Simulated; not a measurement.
# What other settings do to the phonons of Be (P6_3/mmc, 2 atoms in the cell), part 2 of 2

Wanted: the effect of changed and faulty phonon settings on Be (P6_3/mmc, 2 atoms in the cell).

DFT LDA, scalar-relativistic, plane waves, PAW; PAW set soft_1.

So far, highest frequency on the path or at a solved wavevector (cm⁻¹): step 3 (response at finite wavevector) 715.

### Step 5. Test: Fermi-Dirac smearing 0.025 eV

The change under test: Fermi-Dirac smearing 0.025 eV. Smearing changes how the states near the Fermi level or the gap screen a displacement. Against the base run the input also has a 2×2×2 q mesh.

The input, input.yaml:

```yaml
crystal:
  lattice:
    - [2.2278249395, 0.0, 0.0]
    - [-1.1139124697, 1.9293529928, 0.0]
    - [0.0, 0.0, 3.5113866065]
  atoms:
    - { symbol: Be, position: [0.3333333333, 0.6666666667, 0.25] }
    - { symbol: Be, position: [0.6666666667, 0.3333333333, 0.75] }
kpoints:
  mp_grid: { grid: [24, 24, 12] }
hamiltonian:
  xc: lda
  pseudopotentials: { kind: paw, paw: { folder: soft_1 }, xc_functional: pbe }
scf:
  occupations: { method: fermi_dirac, width: 0.025 }
output:
  eigenvalues: true
phonons:
  method: dfpt
  qmesh: [2, 2, 2]
  temperatures: { t_max: 1000, t_step: 50 }
  qpath:
    path:
      - [[0.0, 0.0, 0.0], [0.5, 0.0, 0.0], [0.33333333, 0.33333333, 0.0], [0.0, 0.0, 0.0], [0.0, 0.0, 0.5], [0.5, 0.0, 0.5], [0.33333333, 0.33333333, 0.5], [0.0, 0.0, 0.5]]
      - [[0.5, 0.0, 0.5], [0.5, 0.0, 0.0]]
      - [[0.33333333, 0.33333333, 0.5], [0.33333333, 0.33333333, 0.0]]
    npoints: 10
```

Launch:

```bash
$ dft run input.yaml --threads 4 --pin off --max-ram 10240MiB --backend cpu --events-out ev --progress --plain --runs-dir out
```

Numbers of over 12 decimals in the logs are rounded to 6 here.

What it wrote:

```text
[...]
Crystal: 2 atoms, lattice volume = 15.093 Å³
Basis set: ecut = 420 eV, 299 PW (Γ), exchange–correlation on 30×30×48 points (8 copies of the dense FFT grid, shifted against one another)
Bands: 6, of which v1, the nominal top of the filled ones, is band 2 counted from 1 (1 counted from 0)
Symmetry: 24 space group operations
k-points: 427 of 6912
[...]
SCF iter   1: F=—  HF=-176.467477 eV  |F-HF|=—  |Δ(HF+E_count)|=         —  Δρ=1.54e-2  dr2=2.59e-2  ethr=3.10e-3  ⟨swp⟩=4.9  Hψ=22684  notcnv=0
[...]
SCF iter   6: F=-176.467812 eV  HF=-176.467812 eV  |F-HF|=2.84e-13  |Δ(HF+E_count)|=  4.86e-11  Δρ=2.24e-7  dr2=5.06e-12  ethr=1.00e-12  ⟨swp⟩=4.7  Hψ=6905  notcnv=0
[...]
SCF 1 converged in 6 iterations: F = -176.467812 eV  dr2 = 5.06e-12
[...]
SCF converged after 6 iterations
Free energy (F): -176.467812 eV
[...]
Internal energy: -176.467379 eV  (E = F + TS)
E sigma→0 (E₀):  -176.467596 eV
Entropy (-TS):   -0.000433 eV (-0.216 meV/atom)
Fermi energy:    8.311970 eV
[...]
--- Band table (eV; the first three rows and the last of 427) ---
[...]
ASR residual: 3.365e-5 → 0.000e0 eV/Å²; symmetrization residual: 1.566e-11 eV/Å²
  ASR residual per site (eV/Å²): 3.36e-5 3.36e-5
  Γ frequencies (cm⁻¹): 0.00 0.00 0.00 478.16 478.16 714.63
--- Phonons (arbitrary-q DFPT): 4 irreducible q on the 2×2×2 mesh ---
[...]
interpolated dispersion: 93 rows × 6 modes
[...]
```

The job ended after 15 s (4 threads of Arm Neoverse V1, shared host; peak memory 0.52 GiB; 56 s of CPU time).

Numbers from this step:

| Property | Result |
| --- | --- |
| sum-rule residual before enforcement | 3.36e-5 eV/Å² |
| highest optical mode at the zone centre (no LO-TO term) | 714.6 cm⁻¹ |
| lowest optical zone-centre mode | 478.2 cm⁻¹ |
| lowest mode on the q mesh (acoustic modes at Γ apart) | 371.0 cm⁻¹ |
| highest frequency at a solved wavevector (no LO-TO term at Γ) | 714.6 cm⁻¹ |

Frequencies (cm⁻¹) solved at each irreducible wavevector; negative means imaginary. Frequencies by wavevector, by row:

```tsv
q in reciprocal lattice units	star	mode 1	mode 2	mode 3	mode 4	mode 5	mode 6
0 0 0	1	0	0	0	478.2	478.2	714.6
0 0 -0.5	1	371	371	371	371	521.7	521.7
0 -0.5 0	3	418.8	441.9	599.3	599.9	618.7	624.7
0 -0.5 -0.5	3	511.6	511.6	535.8	535.8	674.5	674.5
```

Patterns of degenerate modes are one choice out of their space. Modes at Γ:

```tsv
mode	frequency (cm⁻¹)	symmetry
1	0.0	acoustic
2	0.0	acoustic
3	0.0	acoustic
4	478.2	E2g
5	478.2	E2g
6	714.6	B1g
```

With Fermi-Dirac smearing 0.025 eV the modes at Γ move by up to 0.5 cm⁻¹.

### Step 6. Test: SCF threshold 1e-07 eV

The change under test: SCF threshold 1e-07 eV. Left out, the threshold of a response run is 1e-10 eV or tighter, since second derivatives need a tighter ground state than energies do; the typed value is looser. Against the base run the input also has a 2×2×2 q mesh.

input.yaml: that of step 5 with these lines changed.

```diff
@@ -14,3 +14,4 @@
 scf:
-  occupations: { method: fermi_dirac, width: 0.025 }
+  occupations: { method: methfessel_paxton, width: 0.2 }
+  convergence: { dr2_threshold: 1.0e-07 }
 output:
```

What it wrote:

```text
[...]
Crystal: 2 atoms, lattice volume = 15.093 Å³
Basis set: ecut = 420 eV, 299 PW (Γ), exchange–correlation on 30×30×48 points (8 copies of the dense FFT grid, shifted against one another)
Bands: 6, of which v1, the nominal top of the filled ones, is band 2 counted from 1 (1 counted from 0)
Symmetry: 24 space group operations
k-points: 427 of 6912
[...]
SCF iter   1: F=—  HF=-176.467323 eV  |F-HF|=—  |Δ(HF+E_count)|=         —  Δρ=1.54e-2  dr2=2.59e-2  ethr=3.10e-3  ⟨swp⟩=4.7  Hψ=21086  notcnv=0
[...]
SCF iter   5: F=-176.467710 eV  HF=-176.467710 eV  |F-HF|=4.63e-11  |Δ(HF+E_count)|=   6.64e-9  S|Δr|=    0.00e0  Δρ=1.87e-6  dr2=2.46e-10  ethr=1.25e-9  ⟨swp⟩=4.4  Hψ=9189  notcnv=0
[...]
SCF 1 converged in 5 iterations: F = -176.467710 eV  dr2 = 2.46e-10
[...]
SCF converged after 5 iterations
[...]
Free energy (F): -176.467710 eV
[...]
Internal energy: -176.467247 eV  (E = F + TS)
E sigma→0 (E₀):  -176.467594 eV
Entropy (-TS):   -0.000462 eV (-0.231 meV/atom)
Fermi energy:    8.326947 eV
[...]
--- Band table (eV; the first three rows and the last of 427) ---
[...]
ASR residual: 6.934e-4 → 0.000e0 eV/Å²; symmetrization residual: 1.568e-11 eV/Å²
  ASR residual per site (eV/Å²): 6.93e-4 6.93e-4
  Γ frequencies (cm⁻¹): 0.00 0.00 0.00 478.27 478.27 715.09
--- Phonons (arbitrary-q DFPT): 4 irreducible q on the 2×2×2 mesh ---
[...]
interpolated dispersion: 93 rows × 6 modes
[...]
```

The job ended after 17 s (4 threads; peak memory 0.52 GiB).

Numbers from this step:

```
sum-rule residual before enforcement                          : 6.93e-4 eV/Å²
highest optical mode at the zone centre (no LO-TO term)       : 715.1 cm⁻¹
lowest optical zone-centre mode                               : 478.3 cm⁻¹
lowest mode on the q mesh (acoustic modes at Γ apart)         : 370.6 cm⁻¹
highest frequency at a solved wavevector (no LO-TO term at Γ) : 715.1 cm⁻¹
```

Frequencies (cm⁻¹) solved at each irreducible wavevector; negative means imaginary. Frequencies by wavevector, by row:

```tsv
q in reciprocal lattice units	star	mode 1	mode 2	mode 3	mode 4	mode 5	mode 6
0 0 0	1	0	0	0	478.3	478.3	715.1
0 0 -0.5	1	370.6	370.6	370.6	370.6	519.2	519.2
0 -0.5 0	3	419.2	441.9	599.3	600.6	619.7	627.4
0 -0.5 -0.5	3	511.8	511.8	535.8	535.8	674.4	674.4
```

Patterns of degenerate modes are one choice out of their space. Modes at Γ:

```tsv
mode	frequency (cm⁻¹)	symmetry
1	0.0	acoustic
2	0.0	acoustic
3	0.0	acoustic
4	478.3	E2g
5	478.3	E2g
6	715.1	B1g
```

With SCF threshold 1e-07 eV the modes at Γ move by less than 0.1 cm⁻¹. The program converged the ground state far past the typed threshold, as a response run does, so the frequencies hardly move; the sum-rule residuals can still show it.

### Step 7. Test: cold smearing 0.2 eV

The change under test: cold smearing 0.2 eV. Smearing changes how the states near the Fermi level or the gap screen a displacement. Against the base run the input also has a 2×2×2 q mesh.

input.yaml: that of step 6 with these lines changed.

```diff
@@ -14,4 +14,3 @@
 scf:
-  occupations: { method: methfessel_paxton, width: 0.2 }
-  convergence: { dr2_threshold: 1.0e-07 }
+  occupations: { method: cold, width: 0.2 }
 output:
```

What it wrote:

```text
[...]
Crystal: 2 atoms, lattice volume = 15.093 Å³
Basis set: ecut = 420 eV, 299 PW (Γ), exchange–correlation on 30×30×48 points (8 copies of the dense FFT grid, shifted against one another)
Bands: 6, of which v1, the nominal top of the filled ones, is band 2 counted from 1 (1 counted from 0)
Symmetry: 24 space group operations
k-points: 427 of 6912
[...]
SCF iter   1: F=—  HF=-176.467140 eV  |F-HF|=—  |Δ(HF+E_count)|=         —  Δρ=1.54e-2  dr2=2.58e-2  ethr=3.10e-3  ⟨swp⟩=4.7  Hψ=21086  notcnv=0
[...]
SCF iter   6: F=-176.467539 eV  HF=-176.467539 eV  |F-HF|=5.97e-13  |Δ(HF+E_count)|=  4.94e-11  S|Δr|=    0.00e0  Δρ=2.13e-7  dr2=4.85e-12  ethr=1.00e-12  ⟨swp⟩=4.7  Hψ=6907  notcnv=0
[...]
SCF 1 converged in 6 iterations: F = -176.467539 eV  dr2 = 4.85e-12
[...]
SCF converged after 6 iterations
[...]
Free energy (F): -176.467539 eV
[...]
Internal energy: -176.467069 eV  (E = F + TS)
E sigma→0 (E₀):  -176.467382 eV
Entropy (-TS):   -0.000469 eV (-0.235 meV/atom)
Fermi energy:    8.342665 eV
[...]
--- Band table (eV; the first three rows and the last of 427) ---
[...]
ASR residual: 2.873e-5 → 0.000e0 eV/Å²; symmetrization residual: 1.562e-11 eV/Å²
  ASR residual per site (eV/Å²): 2.87e-5 2.87e-5
  Γ frequencies (cm⁻¹): 0.00 0.00 0.00 478.01 478.01 714.85
--- Phonons (arbitrary-q DFPT): 4 irreducible q on the 2×2×2 mesh ---
[...]
interpolated dispersion: 93 rows × 6 modes
[...]
```

It took 15 s on 4 threads; peak memory 0.52 GiB; 56 s of CPU time.

Numbers from this step:

```yaml
sum_rule_residual_before_enforcement: 2.87e-5 eV/Å²
highest_optical_mode_at_the_zone_centre_no_lo_to_term: 714.9 cm⁻¹
lowest_optical_zone_centre_mode: 478.0 cm⁻¹
highest_frequency_at_a_solved_wavevector_no_lo_to_term_at_gamma: 714.9 cm⁻¹
```

Frequencies (cm⁻¹) solved at each irreducible wavevector; negative means imaginary. Frequencies by wavevector, by row:

```tsv
q in reciprocal lattice units	star	mode 1	mode 2	mode 3	mode 4	mode 5	mode 6
0 0 0	1	0	0	0	478	478	714.9
0 0 -0.5	1	370.6	370.6	370.6	370.6	518.2	518.2
0 -0.5 0	3	419.6	441.7	599.3	600.4	620	627.5
0 -0.5 -0.5	3	511.8	511.8	535.8	535.8	674.3	674.3
```

Patterns of degenerate modes are one choice out of their space. Modes at Γ:

```tsv
mode	frequency (cm⁻¹)	symmetry
1	0.0	acoustic
2	0.0	acoustic
3	0.0	acoustic
4	478.0	E2g
5	478.0	E2g
6	714.9	B1g
```

With cold smearing 0.2 eV the modes at Γ move by up to 0.3 cm⁻¹.

### Step 8. What came out

| Property | Result |
| --- | --- |
| highest optical mode at the zone centre (no LO-TO term), base | 715 cm⁻¹ |
| lowest optical zone-centre mode, base | 478 cm⁻¹ |
| highest optical mode at the zone centre (no LO-TO term), Fermi-Dirac smearing 0.025 eV | 715 cm⁻¹ |
| lowest optical zone-centre mode, Fermi-Dirac smearing 0.025 eV | 478 cm⁻¹ |
| highest optical mode at the zone centre (no LO-TO term), SCF threshold 1e-07 eV | 715 cm⁻¹ |
| lowest optical zone-centre mode, SCF threshold 1e-07 eV | 478 cm⁻¹ |
| highest optical mode at the zone centre (no LO-TO term), cold smearing 0.2 eV | 715 cm⁻¹ |
| lowest optical zone-centre mode, cold smearing 0.2 eV | 478 cm⁻¹ |

In words: With field response on the run ended with an error: a field response asked of a metal. With Fermi-Dirac smearing 0.025 eV the modes at Γ move by up to 0.5 cm⁻¹. With SCF threshold 1e-07 eV the modes at Γ move by less than 0.1 cm⁻¹. The program converged the ground state far past the typed threshold, as a response run does, so the frequencies hardly move; the sum-rule residuals can still show it. With cold smearing 0.2 eV the modes at Γ move by up to 0.3 cm⁻¹. With no gap, or one that is small against the smearing, the frequencies hang on the k mesh and the smearing, most of all near Kohn anomalies. The PAW files were made for PBE and serve the other functionals too. These are harmonic frequencies at zero temperature: anharmonic shifts, linewidths and thermal expansion are left out.

[Logs are printed without paths, hosts, clocks, repeated set-up lines and the standing remarks that a program may print on its own settings, such as how far it seeks lower states.]

[Hosts, paths, dates, database ids (printed as entryN), source tags and the programs' standing remarks are cut or masked in the printed files.]
